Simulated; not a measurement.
# Effective band structure of ZrGa3, part 2 of 2

How much of the parent's band structure survives the superstructure in ZrGa3?

DFT, r2SCAN, plane-wave PAW, default files, scalar-relativistic.

So far: The starting structure; Unfolding onto the small cell.

The database entry behind the starting cell is an old determination (1942), so it need not match the best structure at ambient conditions.

## 2. Unfolding onto the small cell (continued)

Shapes are the site's partial DOS without matrix elements, which overweights lines from ligand s bands. Table of intensity by emission energy less the core level's binding energy, zero at the Fermi level; read off at these points; values in % of the unpolarised maximum:

```csv
emission energy less the core level's binding energy (eV),Zr L-beta2,Ga K-beta valence,"Ga K-beta valence, E along x","Ga K-beta valence, E along y","Ga K-beta valence, E along z",Ga L3-N1
-28.0,0.298,5.70,5.78,5.78,5.53,2.83
-26.0,0.271,1.69,1.71,1.71,1.64,0.398
-24.0,0.314,0.868,0.872,0.872,0.856,0.332
-22.0,0.391,0.832,0.833,0.833,0.827,0.399
-20.0,0.513,0.996,0.997,0.997,0.992,0.534
-18.0,0.760,1.39,1.40,1.40,1.39,0.795
-16.0,1.96,2.89,2.90,2.90,2.86,1.95
-14.0,2.02,3.64,3.66,3.66,3.61,2.56
-12.0,2.02,5.75,5.78,5.78,5.66,6.38
-10.0,4.39,18.6,18.8,18.8,18.2,48.6
-8.0,13.5,35.5,35.7,35.7,35.0,79.0
-6.0,25.3,42.6,41.9,41.9,43.9,91.0
-4.0,37.3,58.0,57.7,57.7,58.6,65.9
-2.0,83.8,98.6,100,100,95.2,37.0
-1.7,93.0,99.9,102,102,96.1,35.3
-1.1,99.9,90.4,90.2,90.2,90.4,29.2
0.0,65.5,49.3,48.2,48.2,50.0,12.4
```

Shapes are the site's partial DOS without matrix elements, which overweights lines from ligand s bands. Emission peaks, by row:

```csv
line,energy (eV),height (%)
Zr L-beta2,-1.15,100
Ga K-beta valence,-27.75,6.065
Ga K-beta valence,-1.75,100
"Ga K-beta valence, E along x",-27.75,6.159
"Ga K-beta valence, E along x",-1.75,101.8
"Ga K-beta valence, E along y",-27.75,6.159
"Ga K-beta valence, E along y",-1.75,101.8
"Ga K-beta valence, E along z",-27.75,5.876
"Ga K-beta valence, E along z",-1.7,96.13
Ga L3-N1,-15.1,5.57
Ga L3-N1,-7.4,86.09
Ga L3-N1,-5.55,100
```

Table of broadened DOS, unweighted empty DOS by E, zero at the Fermi level; read off at these points:

E (eV), broadened DOS, unweighted empty DOS (states/eV/cell) and a bar:
```
    -0.93       0.00 
    -0.72       0.00 
    -0.53       0.01 
    -0.23       0.17 ##
    -0.03       0.51 #####
     0.17       0.84 ########
     0.38       0.93 ########
     0.68       0.80 #######
     0.88       0.81 #######
     1.07       0.98 #########
     1.27       1.23 ###########
     1.48       1.58 ##############
     1.77       2.22 ####################
     1.98       2.39 ######################
     2.17       2.49 #######################
     2.38       2.74 #########################
     2.58       3.07 ############################
     2.88       3.29 ##############################
     3.08       3.11 ############################
     3.27       2.73 #########################
     3.48       2.33 #####################
     3.77       2.07 ###################
     3.98       2.19 ####################
     4.17       2.22 ####################
     4.38       2.01 ##################
     4.58       1.80 ################
     4.88       1.87 #################
     5.08       2.11 ###################
     5.28       2.37 ######################
     5.47       2.50 #######################
     5.67       2.52 #######################
     5.97       2.46 ######################
     6.17       2.26 #####################
     6.38       1.91 #################
     6.58       1.66 ###############
     6.88       1.79 ################
     7.08       2.00 ##################
     7.28       2.12 ###################
```

Recipe: projected DOS times atomic cross section and asymmetry factor (unpolarised light, 54.7° from the beam), occupied states only, Fermi edge at 300 K, a Lorentzian width of 0.1 eV growing by 0 eV per eV of binding energy, and a resolution of 0.15 eV. Curves are cut 10 eV under the photon energy, above any shell that the free atom's threshold puts out of reach, or at the lower edge of the window: 11.2 eV at 21.2 eV, 29.4 eV at 40.8 eV, 29.4 eV at 1253.6 eV, 29.4 eV at 1486.7 eV and 29.4 eV at 9251.7 eV. A star in tables and legends marks shells that hold the states left over by the projection (0.2 % of the filled ones), a stand-in for orbitals that the files don't project on. Matrix elements of the solid and inelastic losses aren't modelled, nor non-dipole terms, which matter above 3 keV.

Share of each shell in the spectrum's area (%), by photon energy:

```
shell  21.2 eV  40.8 eV  1253.6 eV  1486.7 eV  9251.7 eV
Zr 4p      0.0     28.5       18.2       21.8       60.2
Zr 4d     89.6     12.6        2.9        3.0        1.3
Ga 4s      0.1      1.1        2.5        3.0       17.6
Ga 4p     10.1      1.0        1.8        2.0        3.4
Ga 3d      0.0     56.8       74.5       70.0       16.3
```

Cross sections used, in Mb an electron:

```csv
shell,21.2 eV,40.8 eV,1253.6 eV,1486.7 eV,9251.7 eV
Zr 4p,-,1.0,0.0033,0.0024,2.3e-5
Zr 4d,5.5,0.79,9.3e-4,5.6e-4,8.7e-7
Ga 4s,0.0091,0.067,7.9e-4,5.8e-4,1.2e-5
Ga 4p,0.35,0.035,3.2e-4,2.1e-4,1.3e-6
Ga 3d,-,0.40,0.0027,0.0015,1.2e-6
```

States with weight above 0.08 nearest the zero at Γ of the zone, within the window kept, -8.9 to 3.5 eV (levels that the program groups as degenerate share a row):

```csv
E (eV),"weight, total"
-1.72,0.11
1.76,0.24
1.97,0.14
```

States with weight above 0.08 nearest the zero at X of the zone, within the window kept, -8.9 to 3.5 eV (levels that the program groups as degenerate share a row):

| E (eV) | weight, total |
| --- | --- |
| -8.58 | 0.09 |
| -3.01 | 0.49 |
| -1.31 | 0.78 |
| 0.13 | 0.29 |
| 1.37 | 0.12 |
| 1.39 | 0.52 |
| 1.83 | 0.14 |

States with weight above 0.08 nearest the zero at U of the zone, within the window kept, -8.9 to 3.5 eV (levels that the program groups as degenerate share a row):

```csv
E (eV),"weight, total"
-4.57,0.24
-1.78,0.64
-1.52,0.66
-0.46,0.33
0.25,0.10
1.06,0.31
2.79,0.18
3.23,0.30
3.33,0.38
```

States with weight above 0.08 nearest the zero at K of the zone, within the window kept, -8.9 to 3.5 eV (levels that the program groups as degenerate share a row):

```csv
E (eV),"weight, total"
-4.08,0.50
-3.66,0.27
-2.48,0.09
-1.78,0.71
-0.90,0.51
2.25,0.37
3.28,0.20
3.35,0.15
```

At the Fermi level the DOS is 1.21 states/eV a cell, and on the broadened curves Zr 4d holds 59 % of the total there.

## 3. Outcome

| Item | Value |
| --- | --- |
| least gap of the main run, on its meshes and path | under 0.05 eV or none |
| weight of the stored levels near the edges (6 eV each way at most) held by levels of under half a state | 65 %, in 7.0 levels a point |
| strongest listed peak within 13 eV of the zero, at 1486.7 eV | 1.6 eV binding, mostly Zr 4d |
| strongest listed peak within 13 eV of the zero, at 21.2 eV | 0.3 eV binding, mostly Zr 4d |
| Zr 4d centre of the filled part | -2.53 eV (3.3 states an atom) |

In words: In ZrGa3, 0 % of the unfolded weight of the stored levels near the edges (6 eV each way at most) lies in levels of weight 0.8 or more, which follow one band of the small cell, and 65 % in levels under 0.5; close or degenerate levels can share a band's weight without a visible splitting, and the cell has no clear gap on its mesh. At 21.2 eV the valence spectrum has its highest listed peaks within 10.8 eV at 0.3 eV (Zr 4d), 1.6 eV (Zr 4d) and 3.1 eV (Zr 4d). At 1486.7 eV the valence spectrum has its highest listed peaks within 13 eV at 0.4 eV (Zr 4d), 1.6 eV (Zr 4d), 3.2 eV (mixed, Ga 4p leading), 5.7 eV (Ga 4s) and 7.3 eV (Ga 4s), and the deeper Ga 3d line at 15.1 eV is higher still (without the spin–orbit splitting that a measurement shows). The shell named is the one with most of the intensity, cross sections included, not always the one with most states there. In the main run, from 1486.7 eV towards hard X-rays the Ga 4s share grows by 15 points, as its cross section falls more slowly with photon energy than those of the shells it gains on. Semilocal functionals put filled localised shells such as Ga 3d too near the top of the filled states. The small cell is a construct: the lattice that results if the sites told apart by the superstructure are taken as alike. No such crystal need exist. Point labels of the unfolded spectra are those of the small cell's ideal zone; band tables of other cells use their own zones, and a strained cell shifts the points a little. In an ordered cell, fractional weights come from the new period, which folds the small cell's bands onto each other and mixes them.

Measured cost: 20 s on 4 threads of Intel Xeon Platinum 8488C (Sapphire Rapids), shared host (SCF, states at listed k-points, bands and DOS, r2SCAN, ZrGa3, 4 atoms, k-mesh 12×12×12, cutoff 500 eV, dense mesh 16×16×16).

[Logs are printed without paths, hosts, clocks, repeated set-up lines and the standing remarks that a program may print on its own settings, such as how far it seeks lower states.]

[Hosts, paths, dates, database ids (printed as entryN), source tags and the programs' standing remarks are cut or masked in the printed files.]

[Maps of the electrostatic potential energy from the program leave out the sawtooth potential of an applied field or a dipole correction, so their vacuum need not be flat; work functions include it.]
